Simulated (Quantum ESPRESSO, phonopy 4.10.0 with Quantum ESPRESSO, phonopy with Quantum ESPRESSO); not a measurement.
# BeS (F-43m): linear response and finite displacements, part 4 of 4

Aim: phonons of BeS (F-43m) by perturbation theory and by displaced supercells.

Quantum ESPRESSO 7.5; DFT PBE, scalar-relativistic, plane waves, GBRV ultrasoft pseudopotentials.

So far. Step 9 (Zone-centre analysis): The rule also moves an optical mode by 1.1 cm⁻¹. Step 12 (Modes along a direction of q (1 0 0)): The field moves one mode, from 559 to 658 cm⁻¹; the others stay. The relaxed cell has a = 4.877 Å (conventional setting).

The database entry behind the starting cell differs from later determinations by our own check (0.1 to 0.3 % short, probably kX units), so it need not match the best structure at ambient conditions.

### Step 16. Force constants by phonopy

Forces over shifts give the constants, and symmetry fills in the rest; only wavevectors that fit the supercell are exact.

This step: DFT PBE, scalar-relativistic, plane waves, GBRV ultrasoft pseudopotentials (phonopy 4.10.0 with Quantum ESPRESSO 7.5).

The input, phonons.py:

```python
import numpy as np
from ase.io import read
from phonopy import Phonopy
from phonopy.structure.atoms import PhonopyAtoms

cell = PhonopyAtoms(symbols=['Be', 'S'],
                    cell=[[-2.43854689, 0.0, 2.43854689], [0.0, 2.43854689, 2.43854689], [-2.43854689, 2.43854689, 0.0]],
                    scaled_positions=[[0.0, 0.0, 0.0], [0.25, 0.25, 0.25]])
ph = Phonopy(cell, supercell_matrix=np.diag([2, 2, 2]), primitive_matrix=np.eye(3))
ph.generate_displacements(distance=0.02)
n = len(ph.supercells_with_displacements)
print('displaced supercells:', n, 'of', len(ph.supercell), 'atoms')
forces = np.array([read(f'disp-{i + 1:03d}.out', format='espresso-out').get_forces() for i in range(n)])
ph.forces = forces - forces.mean(axis=1, keepdims=True)
ph.produce_force_constants()
ph.symmetrize_force_constants()
ph.run_mesh([2, 2, 2], is_gamma_center=True)
m = ph.get_mesh_dict()
for q, w, f in zip(m['qpoints'], m['weights'], m['frequencies']):
    print('q', np.round(q, 4), 'weight', w, 'THz', np.round(f, 3))
ph.run_mesh([15, 15, 15], is_gamma_center=True)
ph.run_thermal_properties(temperatures=[100, 300, 600, 900], cutoff_frequency=0.05)
for t, F, S, C in zip(*ph.thermal_properties.thermal_properties):
    print(f'T {t:.0f} K  F {F:.3f} kJ/mol  S {S:.3f} J/K/mol  Cv {C:.3f} J/K/mol')
```

On the command line:

```bash
python phonons.py
```

What it wrote:

```text
<dir> DeprecationWarning: get_mesh_dict() is deprecated. Use the mesh property to access the Mesh result object; its qpoints, weights, frequencies, eigenvectors, and group_velocities attributes replace the dict keys.
  m = ph.get_mesh_dict()
displaced supercells: 2 of 16 atoms
q [0. 0. 0.] weight 1 THz [-0.     0.     0.    16.746 16.746 16.746]
q [-0.5  0.   0. ] weight 4 THz [ 4.934  4.934 11.016 16.113 16.113 18.092]
q [-0.5 -0.5  0. ] weight 3 THz [ 6.996  6.996 11.036 14.992 14.992 19.477]
T 100 K  F 14.117 kJ/mol  S 5.323 J/K/mol  Cv 11.329 J/K/mol
T 300 K  F 10.466 kJ/mol  S 31.221 J/K/mol  Cv 36.435 J/K/mol
T 600 K  F -3.590 kJ/mol  S 60.212 J/K/mol  Cv 45.748 J/K/mol
T 900 K  F -24.682 kJ/mol  S 79.264 J/K/mol  Cv 47.964 J/K/mol
```

Read from the output:

| Item | Value |
| --- | --- |
| mean frequency | 399.5 cm⁻¹ |
| Debye temperature (second moment) | 808 K |
| logarithmic mean frequency | 354.8 cm⁻¹ |
| lowest frequency on the path | 0 cm⁻¹ |
| highest optical zone-centre mode (no LO-TO term) | 558.6 cm⁻¹ |
| lowest optical zone-centre mode | 558.6 cm⁻¹ |
| lowest mode on the q mesh (acoustic ones at the zone centre apart) | 164.6 cm⁻¹ |
| zero-point energy per atom | 74.29 meV |
| heat capacity at 300 K | 18.17 J/(mol atoms K) |
| vibrational entropy at 300 K | 15.60 J/(mol atoms K) |

No LO-TO term; unit eigenvectors of the mass-weighted matrix. Modes at Γ, with each element's share of the kinetic energy:

| mode | frequency (cm⁻¹) | symmetry | Be % | S % |
| --- | --- | --- | --- | --- |
| 1 | 0.0 | T2 | 22 | 78 |
| 2 | 0.0 | T2 | 22 | 78 |
| 3 | 0.0 | T2 | 22 | 78 |
| 4 | 558.6 | T2 | 78 | 22 |
| 5 | 558.6 | T2 | 78 | 22 |
| 6 | 558.6 | T2 | 78 | 22 |

Frequencies (cm⁻¹) at each irreducible wavevector; negative means imaginary. Frequencies by wavevector:

```csv
q (fractions),star,mode 1,mode 2,mode 3,mode 4,mode 5,mode 6
0 0 0,1,0,0,0,558.6,558.6,558.6
-0.5 0 0,4,164.6,164.6,367.5,537.5,537.5,603.5
-0.5 -0.5 0,3,233.3,233.3,368.1,500.1,500.1,649.7
```

Phonopy, LO-TO term from ph.x's tensors. Phonon branches along the path, in cm⁻¹:

| point | branch 1 | branch 2 | branch 3 | branch 4 | branch 5 | branch 6 |
| --- | --- | --- | --- | --- | --- | --- |
| Γ | 0 | 0 | 0 | 559 | 559 | 658 |
| halfway | 157 | 157 | 257 | 532 | 532 | 655 |
| X | 233 | 233 | 368 | 500 | 500 | 650 |
| halfway | 229 | 254 | 361 | 504 | 508 | 638 |
| U | 216 | 290 | 343 | 513 | 528 | 609 |
| jump to K | 216 | 290 | 343 | 513 | 528 | 609 |
| halfway | 132 | 194 | 265 | 544 | 548 | 623 |
| Γ | 0 | 0 | 0 | 559 | 559 | 658 |
| halfway | 115 | 115 | 251 | 548 | 548 | 635 |
| L | 165 | 165 | 368 | 538 | 538 | 604 |
| halfway | 197 | 248 | 351 | 524 | 554 | 585 |
| W | 264 | 269 | 336 | 506 | 560 | 582 |
| halfway | 249 | 250 | 355 | 503 | 519 | 627 |
| X | 233 | 233 | 368 | 500 | 500 | 650 |

The phonon branches as a text plot (rows in cm⁻¹):

```
    644 |***************         ************                 ***
    617 |               **     **            *****           *
    590 |                 *****                   ***********
    562 |****               ***  ***********         *******
    535 |    ****        **********         ***********     **
    507 |        ***********                           **********
    480 |
    452 |
    425 |
    398 |
    370 |           ****                         ****         ***
    343 |         **    *****                  **    *********
    315 |        *           **               *
    288 |       *        ***** *             *         ***
    260 |      *       **     * *           *         *   ****
    233 |     *    ******      * *                   *  **    ***
    206 |        **      ****   * *        *        * **
    178 |    *  *            **           *      *****
    151 |   *  *               * * *          ***
    123 |     *                 ***      *  **
     96 |  ***                    ***   *  *
     69 |  *                       **    **
     41 | *                         *** *
     14 |*                           ***
         Γ           X  U|K            Γ         L        W     X
```

The phonon density of states has structure finer than the step of the table below, so its rows give means over 25 cm⁻¹, whole bins alone (the curve runs from -10 to 688 cm⁻¹). Peaks (cm⁻¹: height): Be 542.9: 0.0435, 600.0: 0.0149; S 218.2: 0.0137, 341.1: 0.0227, 542.9: 0.00951.

Phonopy on the run's constants, 21x21x21 mesh, Gaussian sigma 5.0 cm-1. Table of phonon density of states by wavenumber; means over each step; values in 1/cm⁻¹/cell:

| wavenumber (cm⁻¹) | Be | S |
| --- | --- | --- |
| 25 | 3.4e-5 | 1.2e-4 |
| 50 | 1.3e-4 | 4.9e-4 |
| 75 | 3.0e-4 | 0.00107 |
| 100 | 5.7e-4 | 0.00211 |
| 125 | 9.9e-4 | 0.00374 |
| 150 | 0.00174 | 0.00683 |
| 175 | 0.00286 | 0.0116 |
| 200 | 0.00299 | 0.0127 |
| 225 | 0.00284 | 0.0130 |
| 250 | 0.00180 | 0.00986 |
| 275 | 0.00138 | 0.00914 |
| 300 | 6.2e-4 | 0.00507 |
| 325 | 6.1e-4 | 0.0108 |
| 350 | 3.6e-4 | 0.0151 |
| 375 | 1.1e-5 | 0.00124 |
| 400 | 0 | 0 |
| 425 | 0 | 0 |
| 450 | 0 | 0 |
| 475 | 6.0e-6 | 1.3e-6 |
| 500 | 0.00761 | 0.00190 |
| 525 | 0.0273 | 0.00635 |
| 550 | 0.0297 | 0.00597 |
| 575 | 0.00567 | 4.4e-4 |
| 600 | 0.0139 | 7.0e-4 |
| 625 | 0.0114 | 9.4e-4 |
| 650 | 0.00697 | 9.3e-4 |
| 675 | 1.1e-4 | 2.5e-5 |

Harmonic thermodynamic functions per atom, summed over the density of states scaled to three modes an atom; melting is ignored. Thermodynamic functions:

```
T (K)  F_vib (meV/atom)  S (J/mol-atom/K)  C_V (J/mol-atom/K)
    0             74.29                 0                   0
   50             74.24             0.441               1.347
  100              73.5             2.668               5.681
  200             67.46             9.146               13.48
  300             54.57              15.6               18.17
  400             35.42              21.2               20.66
  500             10.92             25.97               22.03
  600            -18.18             30.07               22.85
  700            -51.23             33.63               23.38
  800            -87.76             36.78               23.73
  900            -127.4             39.59               23.97
 1000            -169.7             42.12               24.15
```

The path and the densities of states were interpolated afterwards from the same force constants, with ph.x's ε∞ and Born charges for the LO-TO term.

### Step 17. Side by side: QE ph.x and QE displaced cells

Worked out from the results:

* root-mean-square difference: 0.46 cm⁻¹
* largest difference: 0.84 cm⁻¹
* root-mean-square difference on the path: 0.6 cm⁻¹
* largest difference on the path: 1 cm⁻¹

The 12 of 18 modes that differ most. Frequencies side by side:

```
q (reciprocal lattice)  mode  QE ph.x (cm⁻¹)  QE displaced cells (cm⁻¹)
                 0 0 0     1          -18.62                          0
                 0 0 0     2          -18.62                          0
                 0 0 0     3          -18.62                          0
                 0 0 0     4           557.7                      558.6
                 0 0 0     5           557.7                      558.6
                 0 0 0     6           557.7                      558.6
              0 0 -0.5     4             537                      537.5
              0 0 -0.5     5             537                      537.5
              0 0 -0.5     6           603.1                      603.5
           0 -0.5 -0.5     4           499.6                      500.1
           0 -0.5 -0.5     5           499.6                      500.1
           0 -0.5 -0.5     6           649.3                      649.7
```

The two runs side by side. Further quantities:

```csv
quantity,QE ph.x,QE displaced cells
"CPU time (s, shared host)",440,670
```

The interpolated bands of the two lie on top of each other.

At the solved wavevectors the largest difference (acoustic modes at Γ apart) is 0.1 % of the highest mode.

### Step 18. Summary of results

| Quantity | Value |
| --- | --- |
| space group after relaxation | F-43m |
| volume per atom | 14.5 Å³ |
| gap on the k-mesh | 3.15 eV |
| highest optical zone-centre mode (no LO-TO term) | 558.8 cm⁻¹ |
| highest mode moved by the LO-TO term | 658.3 cm⁻¹ |
| mean high-frequency dielectric constant | 5.27 |
| largest Born charge in size (third of the trace) | 1.63 e |
| mean static dielectric constant | 7.31 |
| q mesh | 2×2×2 |
| lowest mode on the q mesh (acoustic ones at the zone centre apart) | 164.4 cm⁻¹ |
| zero-point energy per atom | 74.4 meV |
| heat capacity at 300 K | 18.2 J/(mol atoms K) |
| vibrational entropy at 300 K | 15.5 J/(mol atoms K) |
| imaginary modes on the q mesh | none |

QE ph.x and QE displaced cells agree to 0.84 cm⁻¹ (0.1 % of the highest mode compared) on all solved modes but the acoustic ones at Γ, without the LO-TO term. BeS (F-43m) is dynamically stable on the 2×2×2 mesh; its spectrum reaches 658 cm⁻¹. At the PBE level the optical modes of BeS (F-43m) at the zone centre (no LO-TO term) lie at 559 cm⁻¹. Along the directions run, the highest mode that the macroscopic field moves lies at 658 cm⁻¹. Lattice motion raises the mean dielectric constant from 5.270 to 7.313. The Born charge of S is -1.625 e against a formal charge of -2, somewhat under it. The Lyddane-Sachs-Teller relation holds: (ωLO/ωTO)² is 1.39 and ε₀/ε∞ is 1.39. These are harmonic frequencies at zero temperature: anharmonic shifts and linewidths and thermal expansion are left out. The q mesh stands for a supercell only 6.9 Å across, so branches between the solved wavevectors are rough.

Measured cost of this study's runs, whether or not they are used above (PBE, BeS, cutoff 45 Ry), on shared hosts:

| program | run | atoms | k-mesh | q-mesh | supercell | hardware | runs | wall time |
| --- | --- | --- | --- | --- | --- | --- | --- | --- |
| Quantum ESPRESSO's pw.x | SCF | 2 | 6×6×6 | – | – | 4 MPI ranks of Arm Neoverse V2 | 1 | 1.7 s |
| Quantum ESPRESSO's pw.x | cell relaxation | 2 | 8×8×8 | – | – | 4 MPI ranks of Arm Neoverse V2 | 1 | 8 s |
| Quantum ESPRESSO's pw.x | SCF | 2 | 8×8×8 | – | – | 4 MPI ranks of Arm Neoverse V2 | 1 | 2.8 s |
| Quantum ESPRESSO's ph.x | phonons by linear response | 2 | 8×8×8 | 2×2×2 | – | 4 MPI ranks of Arm Neoverse V2 | 1 | 1.8 min |
| Quantum ESPRESSO's q2r.x | real-space force constants | 2 | 8×8×8 | 2×2×2 | – | 1 thread of Arm Neoverse V2 | 1 | 0.49 s |
| Quantum ESPRESSO's matdyn.x | phonon dispersion | 2 | 8×8×8 | 2×2×2 | – | 1 thread of Arm Neoverse V2 | 2 | 0.48 to 0.5 s each |
| Quantum ESPRESSO's matdyn.x | phonon density of states | 2 | 8×8×8 | 2×2×2 | – | 1 thread of Arm Neoverse V2 | 1 | 5 s |
| Quantum ESPRESSO's dynmat.x | zone-centre modes, IR and Raman | 2 | 8×8×8 | – | – | 1 thread of Arm Neoverse V2 | 4 | 0.47 to 0.48 s each |
| Quantum ESPRESSO's pw.x | SCF | 16 in the unit cell | 4×4×4 | – | 2×2×2 | 1 thread of Arm Neoverse V2 | 2 | 5.5 to 5.6 min each |

Each time is that of one step. Some steps read the files of earlier runs, which need not all be listed here.

[Host names and launcher messages were left out of these logs when they were recorded.]

[Logs are printed without paths, hosts, clocks, repeated set-up lines and the standing remarks that a program may print on its own settings, such as how far it seeks lower states.]

[Hosts, paths, dates, database ids (printed as entryN), source tags and the programs' standing remarks are cut or masked in the printed files.]
